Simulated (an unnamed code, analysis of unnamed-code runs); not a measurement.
# Reproducing a measured local vibrational mode: Na-H pair in ZnO, part 2 of 2

Aim: the local vibrational mode of the Na-H pair in ZnO, to be set beside the measurement. Set-up: PBE, 72-site cell, PBE lattice, 420 eV, k: the single point 1/4 1/4 1/4, 17 sites displaced. The model is a cell of 72 host atoms with Na put on another atom's site and H put in between. The frequencies come from force constants among the defect atom and its neighbours, with the masses of the isotopes named.

unnamed code; PBE, 72-site cell, PBE lattice, 420 eV, k: the single point 1/4 1/4 1/4, 17 sites displaced.

So far: Starting point; Relaxation, charge 0.

## (2) Relaxation, charge 0 (continued)

Level of this step: plane-wave PAW DFT, PBE; relaxation of all atoms of a defect supercell (unnamed code).

Relaxation path:

```tsv
step	energy less that of the first step (eV)	largest force component (eV/Å)
1	0.0000	2.4435
2	-1.2594	1.8236
3	-1.9568	0.2123
4	-1.9834	0.0644
5	-1.9847	0.0135
6	-1.9850	0.0071
```

The atoms that moved most (Å, from the sites as typed, ahead of the random displacement):

```tsv
atom	dx	dy	dz	length
O39	-0.002	0.001	0.355	0.355
H73	0.003	-0.004	0.330	0.330
Zn37	-0.185	0.107	0.016	0.214
Zn29	-0.003	-0.213	0.014	0.214
Zn61	0.182	0.109	0.015	0.212
O28	0.002	-0.156	-0.029	0.158
O60	0.135	0.074	-0.029	0.157
O36	-0.126	0.073	-0.029	0.149
```

The atoms nearest to the centre after the run:

```tsv
atom	distance (Å)
O39	0.856
Na38	1.418
H73	1.837
Zn29	2.401
Zn61	2.402
Zn37	2.404
O36	2.982
O28	2.987
O60	2.987
```

Neighbours of the added atoms: H73: O39 0.98, Zn34 2.09, Zn29 2.21 Å.

This step gave:

```yaml
free_energy: -138110.1046 eV
```

The relaxation ends 27 meV an atom lower than the displaced start, with a largest force component of 0.0071 eV/Å.

## (3) Local vibrational modes

A local mode lives on the defect and the atoms next to it, so only the sites listed in the input are displaced, which costs far fewer SCF runs than the whole cell would.

This step: plane-wave PAW DFT, PBE; finite-displacement force constants among the atoms nearest to a defect, the others at rest.

Input file modes/input.yaml:

```yaml
crystal:
  lattice:
    - [9.83855992, 0.0, 0.0]
    - [-4.91927996, 8.52044283, 0.0]
    - [0.0, 0.0, 10.58650209]
  atoms:
    - { symbol: Zn, position: [0.111086105, 0.222769412, 0.249021627] }
    - { symbol: Zn, position: [0.22173015, 0.110963553, 8.5072e-05] }
[... 4 atom lines left out ...]
    - { symbol: O, position: [0.219064862, 0.110327477, 0.687742207] }
[... 20 atom lines left out ...]
    - { symbol: O, position: [0.435614921, 0.204138324, 0.436830032] }
    - { symbol: Zn, position: [0.431704018, 0.197381863, 0.751383329] }
[... 1 atom line left out ...]
    - { symbol: O, position: [0.557416923, 0.110398714, 0.687604138] }
[... 4 atom lines left out ...]
    - { symbol: O, position: [0.435934827, 0.564251095, 0.436886968] }
    - { symbol: Zn, position: [0.432021508, 0.568300348, 0.751547551] }
    - { symbol: Na, position: [0.555815753, 0.444295526, 0.508347677] }
    - { symbol: O, position: [0.555516125, 0.444719699, 0.72317642] }
[... 20 atom lines left out ...]
    - { symbol: O, position: [0.795958223, 0.5644555, 0.436887946] }
    - { symbol: Zn, position: [0.80268283, 0.568489312, 0.751495185] }
[... 1 atom line left out ...]
    - { symbol: O, position: [0.88983008, 0.442845244, 0.687653157] }
[... 9 atom lines left out ...]
    - { symbol: H, position: [0.555624433, 0.444095796, 0.815818672] }
basis:
  ecutwfc: 420
  xc_grid: 2
hamiltonian:
  xc: pbe
kpoints:
  mp_grid: { grid: [1, 1, 1], shift: [0.25, 0.25, 0.25] }
scf:
  occupations: { method: fermi_dirac, width: 0.01 }
  max_iter: 120
output: {}
checkpoint:
  read: "../relax.run"
phonons:
  supercell: [1, 1, 1]
  displaced_sites: [1, 6, 14, 28, 30, 31, 33, 36, 37, 38, 39, 46, 60, 62, 63, 70, 72]
```

Started as:

```
> dft run input.yaml --threads 4 --pin off --max-ram 7536MiB --backend cpu --events-out ev --progress --plain --runs-dir out
```

Numbers of over 12 decimals in the logs are rounded to 6 here.

Output:

```text
[...]
Crystal: 73 atoms, lattice volume = 887.455 Å³
Basis set: ecut = 420 eV, 17351 PW (Γ), exchange–correlation on 144×144×144 points (8 copies of the dense FFT grid, shifted against one another)
Bands: 396, of which v1, the nominal top of the filled ones, is band 323 counted from 1 (322 counted from 0)
Symmetry: 1 space group operations
k-points: 1
[...]
Stability of the state it starts from, as read at its close in the unpolarized treatment: not read negative (Ritz values of 1 − χ₀K, real part plus size of imaginary part, from 1.1 to 1.4, by its mixing steps under no symmetry)
[...]
iter 1 solved again at ethr=3.94e-12 eV; its pass at ethr=3.10e-3 eV (dr2=2.55e-8 eV) is discarded
[...]
SCF iter   5: F=-138110.104601 eV  HF=-138110.104601 eV  |F-HF|=2.91e-11  |Δ(HF+E_count)|=  8.73e-11  Δρ=8.10e-8  dr2=3.83e-11  ethr=1.00e-12  ⟨swp⟩=4.0  Hψ=1670  notcnv=0
[...]
the frequencies, the zero-point energy and the sums are of the block with the acoustic sum rule laid on its rows. Row sums over every site: 7.3e-3 eV/Å² at the most
  transpose residual: 1.3e-4 eV/Å²
  largest component of a force at the reference: 7.1e-3 eV/Å on a named site, 4.0e-3 eV/Å on a site at rest
  frequencies among the named sites at Γ of the cell (cm⁻¹): 94.03 94.69 113.79 114.48 119.86 136.00 148.74 151.08 159.86 162.51 182.77 190.26 196.91 204.25 209.04 243.09 272.38 273.35 305.44 307.75 338.51 384.09 384.86 387.98 397.28 402.59 403.00 409.43 [...]
  unstable modes among the named sites: 0
  frequencies as built, with no sum rule (cm⁻¹): 94.02 94.69 113.80 114.49 119.87 136.02 148.74 151.08 159.86 162.51 182.78 190.26 196.91 204.27 209.19 243.11 272.38 273.35 305.45 307.75 338.62 384.09 384.86 387.98 397.28 402.59 403.00 409.43 410.33 411.09 [...]
  zero-point energy: 1.297773 eV/cell   skipped modes (ω ≤ 0): 0
  not written: the harmonic force-constant file, the file of eigenvectors (these modes' are written with the force constants), the density of states and the dispersion, which are of every site
[key lines of the parts left out:]
SCF converged after 5 iterations
Free energy (F): -138110.104601 eV
Fermi energy:    7.714404 eV
```

The job ended after 56 min (4 threads of Arm Neoverse V1, shared host; peak memory 2.2 GiB).

Reading the cycles: dr2 is the Hartree energy of the density residual (eV), the measure of convergence; HF is the Harris–Foulkes estimate of the energy, which meets the free energy F at convergence.

This step gave:

```
free energy : -138110.1046 eV
```

The modes with the largest weight on the probed atoms (the light atom of a pair), for the masses of each isotope. Modes of the displaced atoms (local only where they lie over the host's phonons):

```tsv
isotopes	mode (cm⁻¹)	share of the defect atoms
H	3488	0.943
H	747.8	0.941
H	738.7	0.938
D	2537	0.891
D	553.5	0.681
D	548.8	0.649
```

## (4) Outcome

```json
{"distance from the defect atom to its nearest neighbour": "0.981 Å", "O-H stretch, 1H": "3487 cm⁻¹", "time of the whole chain": "58 min on 4 threads"}
```

O-H stretch, 1H: computed 3487 cm⁻¹, measured 3304 cm⁻¹; 183 cm⁻¹ (6 %) above the measurement. The computed value is harmonic, while the measured line is the anharmonic fundamental, which for X–H stretches usually lies a few per cent lower. Only the named neighbours move, so modes near the host's band are approximate.

[Logs are printed without paths, hosts, clocks, repeated set-up lines and the standing remarks that a program may print on its own settings, such as how far it seeks lower states.]

[Hosts, paths, dates, database ids (printed as entryN), source tags and the programs' standing remarks are cut or masked in the printed files.]

[For some hosts the program warned that the k-mesh of the response run may be too coarse for force constants and the static dielectric constant; such warnings are not shown here.]
